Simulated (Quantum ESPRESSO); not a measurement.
# SiC (Moissanite 3C) under biaxial strain, [001] free, part 2 of 3

How do the gap, the valleys and the masses of SiC (Moissanite 3C) change in a film strained to its substrate, grown along [001]? The cell was relaxed beforehand at this level; its volume lies 1.5 % over that of the starting entry.

Quantum ESPRESSO 7.5; DFT PBE, scalar-relativistic, plane waves, PseudoDojo norm-conserving pseudopotentials, table sr-pbe-0.4.1-standard.

So far, gap (eV): step 4 (band edges, strain +0 %) 1.38; step 6 (strain -0.005) 1.33; step 8 (strain 0.005) 1.29.

### Step 9. Cell, strain -1 %

The cell differs from the one that the last finished run ended in (a 3.099 → 3.092 Å, b 3.099 → 3.092 Å, c 3.112 → 3.066 Å, α 59.9 → 60.3°, β 59.9 → 60.3°, γ 60.3 → 59.4°).

Input file scf.in:

```
&CONTROL
  calculation = 'scf'
  prefix      = 'x'
  outdir      = './tmp'
  pseudo_dir  = './pseudo'
  tprnfor     = .true.
  tstress     = .true.
/
&SYSTEM
  ibrav       = 0
  nat         = 2
  ntyp        = 2
  ecutwfc     = 82.0
  occupations = 'smearing'
  smearing    = 'gaussian'
  degauss     = 0.001
/
&ELECTRONS
  conv_thr         = 1.0d-10
  mixing_beta      = 0.7
  electron_maxstep = 100
/
ATOMIC_SPECIES
 Si     28.0850  Si.upf
 C      12.0110  C.upf
CELL_PARAMETERS angstrom
     0.000000000    2.167808786    2.204083281
     2.167808786    0.000000000    2.204083281
     2.167808786    2.167808786    0.000000000
ATOMIC_POSITIONS crystal
 Si     0.000000000   0.000000000   0.000000000
 C      0.750000000   0.750000000   0.750000000
K_POINTS automatic
 8 8 8 0 0 0
```

Command:

```sh
OMP_NUM_THREADS=1 mpirun -n 4 pw.x -nk 4 -in scf.in > scf.out
```

Output:

```text
[banner, memory and clock lines left out]
Program PWSCF v.7.5

     Message from routine setup:
     using ibrav=0 with symmetry is DISCOURAGED, use correct ibrav instead

     G-vector sticks info

     bravais-lattice index     =            0
     lattice parameter (alat)  =       5.8421  a.u.
     unit-cell volume          =     139.7966 (a.u.)^3
     number of atoms/cell      =            2
     number of atomic types    =            2
[...]
Total force =     0.000000     Total SCF correction =     0.000000

     Computing stress (Cartesian axis) and pressure

          total   stress  (Ry/bohr**3)                   (kbar)     P=       29.45
   0.00030024  -0.00000000   0.00000000           44.17       -0.00        0.00
   0.00000000   0.00030024   0.00000000            0.00       44.17        0.00
  -0.00000000   0.00000000   0.00000002           -0.00        0.00        0.00

     XML data file, charge density, pseudopotentials, collected wavefunctions
[key lines of the parts left out:]
!    total energy              =     -20.53980725 Ry
the Fermi energy is     9.8256 ev
convergence has been achieved in  12 iterations
```

It took 8.5 s on 4 MPI ranks of Intel Xeon at 2.70GHz, shared host; peak memory 0.17 GiB; 33 s of CPU time.

With a free strain of +0.66 %, built into this cell, the stress on the free axis is gone.

### Step 10. Band edges, strain -1 %

Input file bands.in:

```
&CONTROL
  verbosity = 'high'
  calculation = 'bands'
  prefix      = 'x'
  outdir      = './tmp'
  pseudo_dir  = './pseudo'
/
&SYSTEM
  nbnd = 12
  ibrav       = 0
  nat         = 2
  ntyp        = 2
  ecutwfc     = 82.0
  occupations = 'smearing'
  smearing    = 'gaussian'
  degauss     = 0.001
/
&ELECTRONS
  diago_full_acc = .true.
  diago_thr_init = 1.0d-9
  conv_thr         = 1.0d-10
  mixing_beta      = 0.7
  electron_maxstep = 100
/
ATOMIC_SPECIES
 Si     28.0850  Si.upf
 C      12.0110  C.upf
CELL_PARAMETERS angstrom
     0.000000000    2.167808786    2.204083281
     2.167808786    0.000000000    2.204083281
     2.167808786    2.167808786    0.000000000
ATOMIC_POSITIONS crystal
 Si     0.000000000   0.000000000   0.000000000
 C      0.750000000   0.750000000   0.750000000
K_POINTS crystal
 212
   0.000000000  0.500000000  0.500000000 1
   0.000000000  0.513800699  0.513800699 1
   0.013800699  0.500000000  0.513800699 1
   0.014031630  0.514031630  0.500000000 1
   0.009758568  0.509758568  0.519517136 1
  -0.009758568  0.509758568  0.500000000 1
   0.009921861  0.519680429  0.509758568 1
  -0.009921861  0.499836707  0.509758568 1
      [... 204 more points cut here ...]
```

Command:

```sh
OMP_NUM_THREADS=1 mpirun -n 4 pw.x -nk 4 -in bands.in > bands.out
```

Output:

```text
[banner, memory and clock lines left out]
Program PWSCF v.7.5

     Atomic positions and unit cell read from directory:
     ./tmp/x.save/

     Message from routine setup:
     using ibrav=0 with symmetry is DISCOURAGED, use correct ibrav instead

     G-vector sticks info

     bravais-lattice index     =            0
     lattice parameter (alat)  =       5.8421  a.u.
     unit-cell volume          =     139.7966 (a.u.)^3
     number of atoms/cell      =            2
     number of atomic types    =            2
     number of electrons       =         8.00
[...]
24.2962  29.4524  31.4819  32.0019

          k = 0.7130 0.0197-0.0000 (  1736 PWs)   bands (ev):

    -0.8621   1.7569   6.2068   6.2329  10.8229  13.7397  23.1849  23.6703
    24.2962  29.4195  31.4111  32.0521

          k = 0.7130 0.0000 0.0197 (  1736 PWs)   bands (ev):

    -0.8620   1.7569   6.2055   6.2352  10.8222  13.7395  23.1500  23.7021
    24.2911  29.4103  31.5507  31.7930

     [... levels at further points cut ...]
          k = 0.0755 0.0301-0.0227 (  1778 PWs)   bands (ev):

    -5.8260   9.0653   9.2924   9.4437  15.9160  16.6334  16.9582  17.0668
    23.1520  23.7836  26.0936  26.6548

     XML data file, pseudopotentials, collected wavefunctions
```

Elapsed: 22 s, on 4 MPI ranks; peak memory 0.17 GiB.

Principal masses from central differences at 0.008 and 0.03 1/Å; none where several bands meet, where no mass tensor could be fitted or where the gap at the point is too small for a parabola; 0.04 and 0.08 1/Å away from Γ, extrapolated to zero step, since the plane-wave count jumps with k; further search points (duplicates, points on the flank of a listed extremum, points without a mass tensor) are left out. Band extrema:

| band | point | k1 | k2 | k3 | valleys in the zone | degeneracy | E - E_VBM (eV) | direct gap there (eV) | m1 (m_e) | m2 (m_e) | m3 (m_e) | DOS mass of one valley (m_e) | conductivity mass (m_e) | non-parabolicity (1/eV) |
| --- | --- | --- | --- | --- | --- | --- | --- | --- | --- | --- | --- | --- | --- | --- |
| conduction | X | 0 | 0.5 | 0.5 | 2 | 1 | 1.275 | 4.547 | 0.226 | 0.232 | 0.663 | 0.326 | 0.293 | - |
| conduction | X | 0.5 | 0.5 | 0 | 1 | 1 | 1.426 | 4.535 | 0.223 | 0.223 | 0.692 | 0.326 | 0.288 | - |
| valence | Γ | 0 | 0 | 0 | 1 | 2 | 0 | 6.17 | - | - | - | - | - | - |

The gap is 1.275 eV, -100 meV against the first member of the series.

### Step 11. Cell, strain +1 %

The cell differs from the one that the last finished run ended in (a 3.092 → 3.102 Å, b 3.092 → 3.102 Å, c 3.066 → 3.128 Å, α 60.3 → 59.7°, β 60.3 → 59.7°, γ 59.4 → 60.5°).

scf.in: that of step 9 with these lines changed.

```diff
@@ -26,5 +26,5 @@
 CELL_PARAMETERS angstrom
-     0.000000000    2.167808786    2.204083281
-     2.167808786    0.000000000    2.204083281
-     2.167808786    2.167808786    0.000000000
+     0.000000000    2.211602902    2.175178370
+     2.211602902    0.000000000    2.175178370
+     2.211602902    2.211602902    0.000000000
 ATOMIC_POSITIONS crystal
```

Command:

```sh
OMP_NUM_THREADS=1 mpirun -n 4 pw.x -nk 4 -in scf.in > scf.out
```

Output:

```text
[banner, memory and clock lines left out]
Program PWSCF v.7.5

     Message from routine setup:
     using ibrav=0 with symmetry is DISCOURAGED, use correct ibrav instead

     G-vector sticks info

     bravais-lattice index     =            0
     lattice parameter (alat)  =       5.8620  a.u.
     unit-cell volume          =     143.5938 (a.u.)^3
     number of atoms/cell      =            2
     number of atomic types    =            2
[...]
Total force =     0.000000     Total SCF correction =     0.000000

     Computing stress (Cartesian axis) and pressure

          total   stress  (Ry/bohr**3)                   (kbar)     P=      -27.39
  -0.00027920   0.00000000   0.00000000          -41.07        0.00        0.00
  -0.00000000  -0.00027920   0.00000000           -0.00      -41.07        0.00
   0.00000000   0.00000000  -0.00000016            0.00        0.00       -0.02

     XML data file, charge density, pseudopotentials, collected wavefunctions
[key lines of the parts left out:]
!    total energy              =     -20.53984539 Ry
the Fermi energy is    10.3614 ev
convergence has been achieved in  12 iterations
```

Elapsed: 8.1 s, on 4 MPI ranks; peak memory 0.17 GiB.

With a free strain of -0.66 %, built into this cell, the stress on the free axis is gone.

### Step 12. Band edges, strain +1 %

Input file bands.in:

```
&CONTROL
  verbosity = 'high'
  calculation = 'bands'
  prefix      = 'x'
  outdir      = './tmp'
  pseudo_dir  = './pseudo'
/
&SYSTEM
  nbnd = 12
  ibrav       = 0
  nat         = 2
  ntyp        = 2
  ecutwfc     = 82.0
  occupations = 'smearing'
  smearing    = 'gaussian'
  degauss     = 0.001
/
&ELECTRONS
  diago_full_acc = .true.
  diago_thr_init = 1.0d-9
  conv_thr         = 1.0d-10
  mixing_beta      = 0.7
  electron_maxstep = 100
/
ATOMIC_SPECIES
 Si     28.0850  Si.upf
 C      12.0110  C.upf
CELL_PARAMETERS angstrom
     0.000000000    2.211602902    2.175178370
     2.211602902    0.000000000    2.175178370
     2.211602902    2.211602902    0.000000000
ATOMIC_POSITIONS crystal
 Si     0.000000000   0.000000000   0.000000000
 C      0.750000000   0.750000000   0.750000000
K_POINTS crystal
 159
   0.000000000  0.500000000  0.500000000 1
   0.000000000  0.514079501  0.514079501 1
   0.014079501  0.500000000  0.514079501 1
   0.013847616  0.513847616  0.500000000 1
   0.009955711  0.509955711  0.519911422 1
  -0.009955711  0.509955711  0.500000000 1
   0.009791743  0.519747454  0.509955711 1
  -0.009791743  0.500163968  0.509955711 1
      [... 151 more points cut here ...]
```

Command:

```sh
OMP_NUM_THREADS=1 mpirun -n 4 pw.x -nk 4 -in bands.in > bands.out
```

Output:

```text
[banner, memory and clock lines left out]
Program PWSCF v.7.5

     Atomic positions and unit cell read from directory:
     ./tmp/x.save/

     Message from routine setup:
     using ibrav=0 with symmetry is DISCOURAGED, use correct ibrav instead

     G-vector sticks info

     bravais-lattice index     =            0
     lattice parameter (alat)  =       5.8620  a.u.
     unit-cell volume          =     143.5938 (a.u.)^3
     number of atoms/cell      =            2
     number of atomic types    =            2
     number of electrons       =         8.00
[...]
23.4429  28.9008  30.7039  31.1318

          k = 0.7013 0.0197-0.0000 (  1776 PWs)   bands (ev):

    -1.1952   1.3708   6.0422   6.0709  10.6119  13.5042  22.5657  23.0902
    23.4394  28.8532  30.7749  30.9439

          k = 0.7013 0.0000 0.0197 (  1776 PWs)   bands (ev):

    -1.1952   1.3708   6.0439   6.0683  10.6126  13.5043  22.5992  23.0600
    23.4440  28.8642  30.6211  31.1962

     [... levels at further points cut ...]
          k = 0.0086-0.0086-0.0086 (  1819 PWs)   bands (ev):

    -6.0396   9.1000   9.1102   9.2146  15.0530  16.2404  16.2887  16.2897
    23.2457  23.7199  25.1887  26.0132

     XML data file, pseudopotentials, collected wavefunctions
```

Wall time 18 s (4 MPI ranks); peak memory 0.17 GiB; 70 s of CPU time.

Principal masses from central differences at 0.008 and 0.03 1/Å; none where several bands meet, where no mass tensor could be fitted or where the gap at the point is too small for a parabola; 0.04 and 0.08 1/Å away from Γ, extrapolated to zero step, since the plane-wave count jumps with k. Band extrema:

| band | point | k1 | k2 | k3 | valleys in the zone | degeneracy | E - E_VBM (eV) | direct gap there (eV) | m1 (m_e) | m2 (m_e) | m3 (m_e) | DOS mass of one valley (m_e) | conductivity mass (m_e) | non-parabolicity (1/eV) |
| --- | --- | --- | --- | --- | --- | --- | --- | --- | --- | --- | --- | --- | --- | --- |
| conduction | X | 0 | 0.5 | 0.5 | 2 | 1 | 1.364 | 4.501 | 0.224 | 0.23 | 0.691 | 0.329 | 0.293 | - |
| conduction | X | 0.5 | 0.5 | 0 | 1 | 1 | 1.217 | 4.541 | 0.233 | 0.233 | 0.663 | 0.33 | 0.297 | - |
| valence | Γ | 0 | 0 | 0 | 1 | 1 | 0 | 5.823 | 0.358 | 0.584 | 0.584 | 0.496 | 0.482 | - |

The gap is 1.217 eV, -158 meV against the first member of the series.

### Step 13. Cell, strain -1.5 %

The cell differs from the one that the last finished run ended in (a 3.102 → 3.089 Å, b 3.102 → 3.089 Å, c 3.128 → 3.050 Å, α 59.7 → 60.4°, β 59.7 → 60.4°, γ 60.5 → 59.2°).

scf.in: that of step 11 with these lines changed.

```diff
@@ -26,5 +26,5 @@
 CELL_PARAMETERS angstrom
-     0.000000000    2.211602902    2.175178370
-     2.211602902    0.000000000    2.175178370
-     2.211602902    2.211602902    0.000000000
+     0.000000000    2.156860256    2.211091398
+     2.156860256    0.000000000    2.211091398
+     2.156860256    2.156860256    0.000000000
 ATOMIC_POSITIONS crystal
```

Command:

```sh
OMP_NUM_THREADS=1 mpirun -n 4 pw.x -nk 4 -in scf.in > scf.out
```

Output:

```text
[banner, memory and clock lines left out]
Program PWSCF v.7.5

     Message from routine setup:
     using ibrav=0 with symmetry is DISCOURAGED, use correct ibrav instead

     G-vector sticks info

     bravais-lattice index     =            0
     lattice parameter (alat)  =       5.8371  a.u.
     unit-cell volume          =     138.8281 (a.u.)^3
     number of atoms/cell      =            2
     number of atomic types    =            2
[...]
Total force =     0.000000     Total SCF correction =     0.000000

     Computing stress (Cartesian axis) and pressure

          total   stress  (Ry/bohr**3)                   (kbar)     P=       44.93
   0.00045802   0.00000000  -0.00000000           67.38        0.00       -0.00
  -0.00000000   0.00045802  -0.00000000           -0.00       67.38       -0.00
   0.00000000  -0.00000000   0.00000028            0.00       -0.00        0.04

     XML data file, charge density, pseudopotentials, collected wavefunctions
[key lines of the parts left out:]
!    total energy              =     -20.53926846 Ry
the Fermi energy is     9.9932 ev
convergence has been achieved in  11 iterations
```

Elapsed: 8.3 s, on 4 MPI ranks; peak memory 0.17 GiB; 32 s of CPU time.

With a free strain of +0.98 %, built into this cell, the stress on the free axis is gone.

### Step 14. Band edges, strain -1.5 %

Input file bands.in:

```
&CONTROL
  verbosity = 'high'
  calculation = 'bands'
  prefix      = 'x'
  outdir      = './tmp'
  pseudo_dir  = './pseudo'
/
&SYSTEM
  nbnd = 12
  ibrav       = 0
  nat         = 2
  ntyp        = 2
  ecutwfc     = 82.0
  occupations = 'smearing'
  smearing    = 'gaussian'
  degauss     = 0.001
/
&ELECTRONS
  diago_full_acc = .true.
  diago_thr_init = 1.0d-9
  conv_thr         = 1.0d-10
  mixing_beta      = 0.7
  electron_maxstep = 100
/
ATOMIC_SPECIES
 Si     28.0850  Si.upf
 C      12.0110  C.upf
CELL_PARAMETERS angstrom
     0.000000000    2.156860256    2.211091398
     2.156860256    0.000000000    2.211091398
     2.156860256    2.156860256    0.000000000
ATOMIC_POSITIONS crystal
 Si     0.000000000   0.000000000   0.000000000
 C      0.750000000   0.750000000   0.750000000
K_POINTS crystal
 212
   0.000000000  0.500000000  0.500000000 1
   0.000000000  0.513730999  0.513730999 1
   0.013730999  0.500000000  0.513730999 1
   0.014076245  0.514076245  0.500000000 1
   0.009709282  0.509709282  0.519418565 1
  -0.009709282  0.509709282  0.500000000 1
   0.009953408  0.519662691  0.509709282 1
  -0.009953408  0.499755874  0.509709282 1
      [... 204 more points cut here ...]
```

Command:

```sh
OMP_NUM_THREADS=1 mpirun -n 4 pw.x -nk 4 -in bands.in > bands.out
```

Output:

```text
[banner, memory and clock lines left out]
Program PWSCF v.7.5

     Atomic positions and unit cell read from directory:
     ./tmp/x.save/

     Message from routine setup:
     using ibrav=0 with symmetry is DISCOURAGED, use correct ibrav instead

     G-vector sticks info

     bravais-lattice index     =            0
     lattice parameter (alat)  =       5.8371  a.u.
     unit-cell volume          =     138.8281 (a.u.)^3
     number of atoms/cell      =            2
     number of atomic types    =            2
     number of electrons       =         8.00
[...]
24.5061  29.6046  31.5523  32.1282

          k = 0.7161 0.0197 0.0000 (  1736 PWs)   bands (ev):

    -0.7734   1.8582   6.2458   6.2864  10.8818  13.8049  23.2049  23.9567
    24.5071  29.5750  31.4909  32.1622

          k = 0.7161-0.0000 0.0197 (  1738 PWs)   bands (ev):

    -0.7732   1.8582   6.2448   6.2888  10.8807  13.8046  23.1691  23.9877
    24.4994  29.5618  31.6251  32.0080

     [... levels at further points cut ...]
          k = 0.0801 0.0347-0.0227 (  1764 PWs)   bands (ev):

    -5.7795   9.0990   9.3344   9.5516  16.0989  16.7558  17.0947  17.2666
    23.2310  23.8555  26.2351  26.7269

     XML data file, pseudopotentials, collected wavefunctions
```

Elapsed: 25 s, on 4 MPI ranks; peak memory 0.17 GiB.

Principal masses from central differences at 0.008 and 0.03 1/Å; none where several bands meet, where no mass tensor could be fitted or where the gap at the point is too small for a parabola; 0.04 and 0.08 1/Å away from Γ, extrapolated to zero step, since the plane-wave count jumps with k; further search points (duplicates, points on the flank of a listed extremum, points without a mass tensor) are left out. Band extrema:

| band | point | k1 | k2 | k3 | valleys in the zone | degeneracy | E - E_VBM (eV) | direct gap there (eV) | m1 (m_e) | m2 (m_e) | m3 (m_e) | DOS mass of one valley (m_e) | conductivity mass (m_e) | non-parabolicity (1/eV) |
| --- | --- | --- | --- | --- | --- | --- | --- | --- | --- | --- | --- | --- | --- | --- |
| conduction | X | 0 | 0.5 | 0.5 | 2 | 1 | 1.225 | 4.552 | 0.225 | 0.234 | 0.656 | 0.326 | 0.293 | - |
| conduction | X | 0.5 | 0.5 | 0 | 1 | 1 | 1.452 | 4.534 | 0.221 | 0.221 | 0.7 | 0.325 | 0.286 | - |
| valence | Γ | 0 | 0 | 0 | 1 | 2 | 0 | 6.228 | - | - | - | - | - | - |

The gap is 1.225 eV, -150 meV against the first member of the series.

### Step 15. Cell, strain +1.5 %

The cell differs from the one that the last finished run ended in (a 3.089 → 3.105 Å, b 3.089 → 3.105 Å, c 3.050 → 3.143 Å, α 60.4 → 59.6°, β 60.4 → 59.6°, γ 59.2 → 60.8°).

scf.in: that of step 13 with these lines changed.

```diff
@@ -26,5 +26,5 @@
 CELL_PARAMETERS angstrom
-     0.000000000    2.156860256    2.211091398
-     2.156860256    0.000000000    2.211091398
-     2.156860256    2.156860256    0.000000000
+     0.000000000    2.222551432    2.167792379
+     2.222551432    0.000000000    2.167792379
+     2.222551432    2.222551432    0.000000000
 ATOMIC_POSITIONS crystal
```

Command:

```sh
OMP_NUM_THREADS=1 mpirun -n 4 pw.x -nk 4 -in scf.in > scf.out
```

Output:

```text
[banner, memory and clock lines left out]
Program PWSCF v.7.5

     Message from routine setup:
     using ibrav=0 with symmetry is DISCOURAGED, use correct ibrav instead

     G-vector sticks info

     bravais-lattice index     =            0
     lattice parameter (alat)  =       5.8670  a.u.
     unit-cell volume          =     144.5266 (a.u.)^3
     number of atoms/cell      =            2
     number of atomic types    =            2
[...]
Total force =     0.000000     Total SCF correction =     0.000000

     Computing stress (Cartesian axis) and pressure

          total   stress  (Ry/bohr**3)                   (kbar)     P=      -40.47
  -0.00041231   0.00000000   0.00000000          -60.65        0.00        0.00
   0.00000000  -0.00041231  -0.00000000            0.00      -60.65       -0.00
   0.00000000  -0.00000000  -0.00000073            0.00       -0.00       -0.11

     XML data file, charge density, pseudopotentials, collected wavefunctions
[key lines of the parts left out:]
!    total energy              =     -20.53935709 Ry
the Fermi energy is     9.4133 ev
convergence has been achieved in  12 iterations
```

Elapsed: 9.3 s, on 4 MPI ranks; peak memory 0.17 GiB.

With a free strain of -1.00 %, built into this cell, the stress on the free axis is gone.

[end of part 2 of 3]

[Launcher and loader lines and one remark on files are left out of these logs.]

[Logs are printed without paths, hosts, clocks, repeated set-up lines and the standing remarks that a program may print on its own settings, such as how far it seeks lower states.]

[Hosts, paths, dates, database ids (printed as entryN), source tags and the programs' standing remarks are cut or masked in the printed files.]
